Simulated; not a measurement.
## KVF3 (Pm-3m): following an unstable mode

Aim: this structure of KVF3 (Pm-3m) is to be tested for unstable modes, and one is followed downhill.

Program: an electronic-structure code. Level of theory: DFT PBEsol, scalar-relativistic, plane waves, PAW; PAW set soft_1. Results are calculated unless marked as measured.

## Step 1: Set-up

The structure is cubic, space group Pm-3m (No. 221). The conventional cell has a = 4.090 Å, b = 4.090 Å, c = 4.090 Å, α = 90.00°, β = 90.00°, γ = 90.00°. Nearest to K lie 12 F at 2.89 Å. V has 6 F at 2.05 Å nearest. F has 2 V at 2.05 Å and 4 K at 2.89 Å nearest. Farther neighbours and most contacts between anions are not listed.

## Step 2: Linear response at the zone centre

The cell comes from relaxations at this level that are not shown. The zone centre is the only wavevector solved here; it holds the modes that light can see, as far as symmetry allows. The response to a homogeneous field gives the Born charges and the dielectric tensor.

input.yaml

```yaml
crystal:
  lattice:
    - [4.0904904254, 4.0904904254, 0.0]
    - [4.0904904254, 0.0, 4.0904904254]
    - [4.0904904254, 0.0, -4.0904904254]
  atoms:
    - { symbol: K, position: [0.0, 0.0, 0.0] }
    - { symbol: K, position: [0.0, 0.5, 0.5] }
    - { symbol: V, position: [0.5, 0.25, 0.75], spin: 2.34 }
    - { symbol: V, position: [0.5, 0.75, 0.25], spin: -2.34 }
    - { symbol: F, position: [0.5, 0.0, 0.0] }
    - { symbol: F, position: [0.5, 0.5, 0.5] }
    - { symbol: F, position: [0.5, 0.0, 0.5] }
    - { symbol: F, position: [0.5, 0.5, 0.0] }
    - { symbol: F, position: [0.0, 0.5, 0.0] }
    - { symbol: F, position: [0.0, 0.0, 0.5] }
kpoints:
  mp_grid: { grid: [8, 8, 8] }
hamiltonian:
  xc: pbesol
  pseudopotentials: { kind: paw, paw: { folder: soft_1 }, xc_functional: pbe }
scf:
  occupations: { method: gaussian, width: 0.02 }
output:
  eigenvalues: true
  populations: true
magnetization:
  spin_polarized: true
phonons:
  method: dfpt
  dielectric: true
  rigid_motions: translations
```

Launch:

```sh
dft run input.yaml --threads 4 --pin off --max-ram 10240MiB --backend cpu --events-out ev --progress --plain --runs-dir out
```

Numbers of over 12 decimals in the logs are rounded to 6 here.

The log of the run:

```text
Engine: dft, aarch64-unknown-linux-gnu
Pseudopotentials: kind: paw
Pseudopotential: K, paw, valence charge 9, recommended cutoff 420 eV (normal), soft_1/K.paw
Pseudopotential: V, paw, valence charge 13, recommended cutoff 420 eV (normal), soft_1/V.paw
Pseudopotential: F, paw, valence charge 7, recommended cutoff 420 eV (normal), soft_1/F.paw
Functional definition: PBEsol
  exchange = pbesol_x
  correlation = pbesol_c
Crystal: 10 atoms, lattice volume = 136.885 Å³
Basis set: ecut = 420 eV, 2685 PW (Γ), exchange–correlation on 80×80×80 points (8 copies of the dense FFT grid, shifted against one another)
Bands: 56, of which v1, the nominal top of the filled ones, is band 43 counted from 1 (42 counted from 0)
Symmetry: 48 space group operations
Space group: Fm-3m (ITA 225), of the structure as read, at distance tolerance 5.2e-5 Å
Magnetic group: BNS 225.121 (UNI 1623), of the structure as read, at distance tolerance 5.2e-5 Å
k-points: 29 of 512
Non-local potential: K, projectors of the file, l = 0: 3, l = 1: 2, l = 2: 2
Non-local potential: V, projectors of the file, l = 0: 3, l = 1: 2, l = 2: 3, l = 3: 1
Non-local potential: F, projectors of the file, l = 0: 2, l = 1: 2, l = 2: 1
PAW form: soft (Blöchl's): semilocal exchange-correlation on the pseudo side does not see the compensation charge
PAW frozen core: K, regenerated for the run's functional, and the local potential with it (the file was generated under x = pbe(κ = 0.804, μ = 0.219515), c = pbe(β = 0.066725))
PAW frozen core: V, regenerated for the run's functional, and the local potential with it (the file was generated under x = pbe(κ = 0.804, μ = 0.219515), c = pbe(β = 0.066725))
PAW frozen core: F, regenerated for the run's functional, and the local potential with it (the file was generated under x = pbe(κ = 0.804, μ = 0.219515), c = pbe(β = 0.066725))
PAW one-centre angular grid: K, 110 points (default); XC on 64 Gauss nodes
PAW one-centre angular grid: V, 590 points (default); XC on 64 Gauss nodes
PAW one-centre angular grid: F, 110 points (default); XC on 64 Gauss nodes
Initial density: superposition of atomic densities (chi_scale 0.1, normalization cell, long waves kept (reshape's long-wave potential 0.00 eV rms))
Starting moments: Σ|m| = 4.68 μB on 2 of 10 sites
Starting magnetic order: antiferromagnet; a translation exchanges its spin sublattices: spin-degenerate at every k-point
Initial wavefunctions: pseudopotential atomic-orbital guess
Functional: x = pbesol(κ = 0.804, μ = 0.123457), c = pbesol(β = 0.046)
SCF 1 converged in 10 iterations: F = -13614.598773 eV  dr2 = 1.92e-8
  greatest PAW one-centre occupation: 0.999 electrons in one spin orbital (limit 2), on the V atom at site 3 (counted from 0), in its partial waves of l = 0
a single point of the input's cell can leave the moments in the input for a lower state (scf.lower_state_search): this run first made a single point of its cell. This run's own SCFs start from the density of the state that the single point found, with the moments in the input. The single point stayed on the moments in the input.
k-points: 260 of 512 (irreducible under 1 space group operation, time reversal used)
Initial density: read from a saved state, or passed on in memory by an earlier SCF of this step, an earlier step, the calling program or the single point that the run made first
Stability of the state it starts from, as read at its close in the collinear treatment: not read negative (Ritz values of 1 − χ₀K, real part plus size of imaginary part, from 0.90 to 0.99, by its mixing steps under the symmetry group of the SCF that read it); its run was given moments
Starting moments: Σ|m| = 4.68 μB on 2 of 10 sites; this step starts from the density that it was given
iter 1 solved again at ethr=1.43e-7 eV; its pass at ethr=3.10e-3 eV (dr2=1.23e-4 eV) is discarded
SCF iter   1: F=—  HF=-13614.598772 eV  |F-HF|=—  |Δ(HF+E_count)|=         —  Δρ=1.47e-6 (↑1.47e-6 ↓1.47e-6)  dr2=1.97e-8  dr2_m=9.70e-11  M=0.000 μB ∫|m|=5.835 μB  β_m=0.65  ethr=1.43e-7  ⟨swp⟩=3.0  Hψ=89673  notcnv=0
eigensolver tolerance schedule: the retry pair's looser diagonalisation over-reported the residual by 6233.52 of it (diagonalisation noise at 0.40 of the residual, at the tolerance the schedule requests for it); recorded, not acted on — ethr = c·dr2/N_el stays at c = 1.0e-1
preconditioner: auto → Resta (q_TF=auto, 2.525 Å⁻¹)  ε∞=4.0  [insulator: Δε(μ)=1.277 eV  Ē_g=14.937 eV  σ=0.020 eV  W_gap=1.00  n_scr=26 (ndim 8)  ℏωp=25.8 eV  f_vac=0.055  D(μ)=0.00/eV (n_scr^D=0)  ε∞_Penn≈4.0]
spin=Collinear: Resta preconditioning applied to the charge; magnetization (m = ρ↑ − ρ↓) channel mixes plain (no charge-response kernel on spin).
SCF iter   2: F=—  HF=-13614.598773 eV  |F-HF|=—  |Δ(HF+E_count)|=   7.27e-7  Δρ=8.84e-7 (↑8.84e-7 ↓8.84e-7)  dr2=6.91e-9  dr2_m=2.91e-11  M=0.000 μB ∫|m|=5.835 μB  β_m=0.65  ethr=2.29e-11  ⟨swp⟩=3.0  Hψ=26663  notcnv=0
SCF iter   3: F=—  HF=-13614.598773 eV  |F-HF|=—  |Δ(HF+E_count)|=   1.14e-8  Δρ=3.99e-7 (↑3.99e-7 ↓3.99e-7)  dr2=5.13e-10  dr2_m=1.60e-11  M=0.000 μB ∫|m|=5.835 μB  β_m=0.66  ethr=8.03e-12  ⟨swp⟩=2.0  Hψ=21616  notcnv=0
SCF iter   4: F=—  HF=-13614.598773 eV  |F-HF|=—  |Δ(HF+E_count)|=  3.60e-10  Δρ=1.09e-7 (↑1.09e-7 ↓1.09e-7)  dr2=5.78e-11  dr2_m=2.54e-13  M=0.000 μB ∫|m|=5.835 μB  β_m=0.70  ethr=1.00e-12  ⟨swp⟩=2.0  Hψ=21466  notcnv=0
SCF iter   5: F=-13614.598773 eV  HF=-13614.598773 eV  |F-HF|=7.28e-12  |Δ(HF+E_count)|=  6.55e-11  Δρ=4.34e-8 (↑4.34e-8 ↓4.34e-8)  dr2=5.77e-12  dr2_m=6.88e-13  M=0.000 μB ∫|m|=5.835 μB  ethr=1.00e-12  ⟨swp⟩=4.0  Hψ=53902  notcnv=0
SCF 2 converged in 5 iterations: F = -13614.598773 eV  dr2 = 5.77e-12
DFPT response loops at Γ: preconditioner auto → Resta (q_TF=auto, 2.525 Å⁻¹)  ε∞=6.9 (no band partly filled); β = 1.00, the filter's whole step (`scf.mixing.beta` (0.30) is not read by the response loops at its default; to damp them type it under 1.00, their step now; it binds the ground state too); Broyden in place of MSR1
the run's response loops start from zero, take more passes and end by a threshold: the memory limit or budget leaves too little room for the subspace of the ground state's own states beside the solves, or none could be made (phonons.method)
WARN: field response: ε∞, Z* and everything formed from them stand on the 8×8×8 k-mesh, whose period is 51.30 times the interband length at k = (0.0000, 0.0000, -0.5000) (spin ↑), direct gap 2.248 eV, 14 or more, which is no proof that they serve; for the points inside a basis there was no room: the run's memory limit does not hold the making of the basis
SCF converged after 5 iterations
Magnetization: 0.0000 μB (43.0000 up, 43.0000 down)
Absolute magnetization: 5.8265 μB (∫|ρ↑−ρ↓|, with the PAW one-centre terms)
Spin contamination: 2.8774 ħ² per cell (⟨S²⟩ above its minimum at these occupations)
Per-site moments (μB) at R_I (Å): [(-5.080178235263126e-17, 1.193121), (5.0801782352631274e-17, 1.193121), (2.131766, 0.843664), (-2.131766, 0.843664), (2.7730201343671794e-17, 0.843664), (-2.773020134367174e-17, 0.843664), (2.6689241035668692e-17, 0.843664), (-2.6689241035668705e-17, 0.843664), (3.79504904943713e-17, 0.843664), (-3.7950490494371275e-17, 0.843664)]
Free energy (F): -13614.598773 eV
Harris-Foulkes:  -13614.598773 eV  (|F-HF|=7.28e-12)
Internal energy: -13614.598773 eV  (E = F + TS)
E sigma→0 (E₀):  -13614.598773 eV
Fermi energy:    9.658562 eV
--- Per-component energies (eV) ---
  E_band       = -795.051929
  E_kinetic    = 2289.071942
  E_local      = -7477.696170  (includes V_loc(G=0)·N_el)
  E_nonlocal   = 732.273583
  E_hartree    = 2898.368310
  E_xc         = -949.307992
  E_vxc        = -1203.581414  (∫ρ·V_xc dr)
  E_paw        = -4919.817599  (= ΣΔE_a)
  E_vpaw       = -931.862432  (= ΣTr[D̂ρ^β])
  E_aug_tail   = 0.005892  (compensation charges beyond the density's cutoff)
  E_ewald      = -6188.266526
  E_core_change = 0.769785  (= ΣΔE_core)
  E_smearing   = -0.000000  (= −TS)
  E_closure    = 0.000000  (closes the sum)
  Σ components = -13614.598773   (vs F -13614.598773, Δ=0.00e0)
--- Band table (eV; the first three rows and the last of 520) ---
  k-point 0 ↑: bands = [... 39 lower, 3.0986, 8.7545, 8.7545, 8.7545, 10.2964, 10.6409, 10.6409, 11.7358, ... 9 higher]
  k-point 1 ↑: bands = [... 39 lower, 3.0757, 8.7829, 8.7846, 8.7846, 10.4910, 10.7074, 10.7074, 11.7032, ... 9 higher]
  k-point 2 ↑: bands = [... 39 lower, 3.0114, 8.8494, 8.8559, 8.8559, 10.8839, 10.8839, 11.0220, 11.6526, ... 9 higher]
  k-point 259 ↓: bands = [... 39 lower, 3.0817, 8.8056, 9.0198, 9.0198, 10.6863, 10.8163, 11.7032, 11.7032, ... 9 higher]
--- Phonons (Γ-DFPT): 5 representative perturbations + reference, on 260 of 512 k-points (Σ response iterations 40) ---
  k mesh reduced under 1 symmetry operation, with k and −k counted as one. Each operation leaves every solved perturbation unchanged. A smaller set is not considered because the run solves the response to a homogeneous field
  ASR residual: 1.113e-4 → 0.000e0 eV/Å²; symmetrization residual: 1.083e-5 eV/Å²
  ASR residual per site (eV/Å²): 5.93e-5 5.93e-5 1.11e-4 1.11e-4 1.28e-5 1.28e-5 1.28e-5 1.28e-5 1.28e-5 1.28e-5
  Γ frequencies (cm⁻¹): -13.37 -13.37 -13.37 0.00 0.00 0.00 108.38 108.38 108.38 111.54 111.54 111.54 168.27 168.27 168.27 186.94 186.94 186.94 221.28 221.28 221.28 313.55 313.55 313.55 452.84 452.84 474.26 474.26 474.26 529.68
  ε∞ (high-frequency dielectric tensor):
        2.921152     0.000000     0.000000
        0.000000     2.921152    -0.000000
       -0.000000    -0.000000     2.921152
  softest optical mode at Γ: -13.37 cm⁻¹; the repairs (sum rule, projections) moved no ω² at Γ by more than (2.29 cm⁻¹)²
  Born effective charges Z* (e; rows j = field, columns β = displacement):
    site 0:
         1.25332   -0.00000    0.00000
        -0.00000    1.25332    0.00000
         0.00000    0.00000    1.25332
    site 1:
         1.25332    0.00000    0.00000
        -0.00000    1.25332    0.00000
        -0.00000   -0.00000    1.25332
    site 2:
         2.15293   -0.00000    0.00000
         0.00000    2.15293   -0.00000
         0.00000    0.00000    2.15293
    site 3:
         2.15293   -0.00000   -0.00000
         0.00000    2.15293   -0.00000
        -0.00000    0.00000    2.15293
    site 4:
        -0.67396    0.00000   -0.00000
        -0.00000   -0.67396   -0.00000
         0.00000   -0.00000   -2.05834
    site 5:
        -0.67396    0.00000   -0.00000
        -0.00000   -0.67396   -0.00000
         0.00000   -0.00000   -2.05834
    site 6:
        -2.05834    0.00000   -0.00000
        -0.00000   -0.67396   -0.00000
        -0.00000   -0.00000   -0.67396
    site 7:
        -2.05834    0.00000   -0.00000
         0.00000   -0.67396   -0.00000
        -0.00000   -0.00000   -0.67396
    site 8:
        -0.67396    0.00000   -0.00000
         0.00000   -2.05834   -0.00000
        -0.00000    0.00000   -0.67396
    site 9:
        -0.67396    0.00000   -0.00000
        -0.00000   -2.05834   -0.00000
        -0.00000   -0.00000   -0.67396
  Z* charge neutrality: 6.208e-6 e pre-enforcement
  k-mesh period / interband length: 46.3 Å / 0.90 Å = 51.30 at k = (0.0000, 0.0000, -0.5000) (spin ↑), direct gap 2.248 eV — 14 or more, which is no proof of convergence
  optical modes at Γ without the LO–TO term, one row a degenerate level:
      ω (cm⁻¹)  modes    IR ((D/Å)²/amu)
        -13.37      3             0.0000
        108.38      3             8.3782
        111.54      3             0.0000
        168.27      3             0.0000
        186.94      3             0.0000
        221.28      3             3.7953
        313.55      3             0.0000
[...]
optical modes at Γ + LO–TO along q̂ = [1.0000, 0.0000, 0.0000]:
      ω (cm⁻¹)  modes    IR ((D/Å)²/amu)
[...]
optical modes at Γ + LO–TO along q̂ = [0.0000, 1.0000, 0.0000]:
      ω (cm⁻¹)  modes    IR ((D/Å)²/amu)
[...]
optical modes at Γ + LO–TO along q̂ = [0.0000, 0.0000, 1.0000]:
      ω (cm⁻¹)  modes    IR ((D/Å)²/amu)
[...]
108.38      2             5.5855
        111.54      3             0.0000
        144.72      1             1.0049
        168.27      3             0.0000
        186.94      3             0.0000
        221.28      2             2.5302
        234.61      1             0.9688
        313.55      3             0.0000
        452.84      2             0.0000
        474.26      2            28.9810
        529.68      1             0.0000
        555.51      1            16.5746
--- Löwdin populations: 10 sites ---
  site symbol       q [e]    m [muB]
     0      K      8.1659     0.0000
     1      K      8.1659     0.0000
     2      V     11.8951     2.8399
     3      V     11.8951    -2.8399
     4      F      7.5952     0.0000
     5      F      7.5952     0.0000
     6      F      7.5952     0.0000
     7      F      7.5952     0.0000
     8      F      7.5952     0.0000
     9      F      7.5952     0.0000
  spilling = 0.003569 (of n_electrons = 86.000000)
```

The job ended after 28 min (4 threads of Arm Neoverse V1, shared host; peak memory 8.7 GiB).

Reading the cycles: dr2 is the Hartree energy of the density residual (eV), the measure of convergence; HF is the Harris–Foulkes estimate of the energy, which meets the free energy F at convergence.

This step gave:

```yaml
absolute_magnetization: 5.826 μB
gap_on_the_k_mesh: 1.277 eV
volume_per_atom: 13.69 Å³
gap_by_spin: 1.277, 1.277 eV
sum_rule_residual_before_enforcement: 1.11e-4 eV/Å²
miss_of_the_charge_sum_rule: 6.21e-6 e
highest_optical_mode_at_the_zone_centre_no_lo_to_term: 529.7 cm⁻¹
lowest_optical_zone_centre_mode: -13.37 cm⁻¹
mean_high_frequency_dielectric_constant: 2.921
largest_born_charge_third_of_the_trace: 2.153 e
top_of_the_zone_centre_spectrum_with_the_field: 555.5 cm⁻¹
```

Without the LO-TO term. Patterns of degenerate modes are one choice out of their space. The modes at Γ (shares of kinetic energy by element, %) (negative means imaginary):

| mode | frequency (cm⁻¹) | K % | V % | F % |
| --- | --- | --- | --- | --- |
| 1 | -13.4 | 0 | 0 | 100 |
| 2 | -13.4 | 0 | 0 | 100 |
| 3 | -13.4 | 0 | 0 | 100 |
| 4 | 0.0 | 27 | 35 | 39 |
| 5 | 0.0 | 27 | 35 | 39 |
| 6 | 0.0 | 27 | 35 | 39 |
| 7 | 108.4 | 73 | 11 | 16 |
| 8 | 108.4 | 73 | 11 | 16 |
| 9 | 108.4 | 73 | 11 | 16 |
| 10 | 111.5 | 99 | 0 | 1 |
| 11 | 111.5 | 99 | 0 | 1 |
| 12 | 111.5 | 99 | 0 | 1 |
| 13 | 168.3 | 0 | 0 | 100 |
| 14 | 168.3 | 0 | 0 | 100 |
| 15 | 168.3 | 0 | 0 | 100 |
| 16 | 186.9 | 1 | 0 | 99 |
| 17 | 186.9 | 1 | 0 | 99 |
| 18 | 186.9 | 1 | 0 | 99 |
| 19 | 221.3 | 0 | 27 | 73 |
| 20 | 221.3 | 0 | 27 | 73 |
| 21 | 221.3 | 0 | 27 | 73 |
| 22 | 313.6 | 0 | 100 | 0 |
| 23 | 313.6 | 0 | 100 | 0 |
| 24 | 313.6 | 0 | 100 | 0 |
| 25 | 452.8 | 0 | 0 | 100 |
| 26 | 452.8 | 0 | 0 | 100 |
| 27 | 474.3 | 0 | 28 | 72 |
| 28 | 474.3 | 0 | 28 | 72 |
| 29 | 474.3 | 0 | 28 | 72 |
| 30 | 529.7 | 0 | 0 | 100 |

Displacements in mode 3 (-13.4 cm⁻¹), the largest set to 1:
```
K1   0.00  0.00  0.00
K2   0.00  0.00  0.00
V3   0.00  0.00  0.00
V4   0.00  0.00  0.00
F5  -0.27  0.02  0.00
F6   0.27 -0.02  0.00
F7   0.00 -1.00  0.27
F8   0.00  1.00 -0.27
F9   1.00  0.00 -0.02
F10 -1.00  0.00  0.02
```

Displacements in mode 21 (221.3 cm⁻¹), the largest set to 1:
```
K1   0.00  0.05 -0.01
K2   0.00  0.05 -0.01
V3   0.00 -0.57  0.10
V4   0.00 -0.57  0.10
F5   0.00  1.00  0.11
F6   0.00  1.00  0.11
F7   0.00  1.00 -0.18
F8   0.00  1.00 -0.18
F9   0.00 -0.59 -0.18
F10  0.00 -0.59 -0.18
```

Before it was imposed, the acoustic sum rule was missed by 1.1e-4 eV/Å² and the charge sum rule by 6.2e-6 e. Small misses are needed for a sound result but don't prove that mesh and cutoff are converged. The lowest optical mode is imaginary, 13.4i cm⁻¹, so the energy falls along it.

(Continued in part 2 of 2.)

[Logs are printed without paths, hosts, clocks, repeated set-up lines and the standing remarks that a program may print on its own settings, such as how far it seeks lower states.]

[Hosts, paths, dates, database ids (printed as entryN), source tags and the programs' standing remarks are cut or masked in the printed files.]
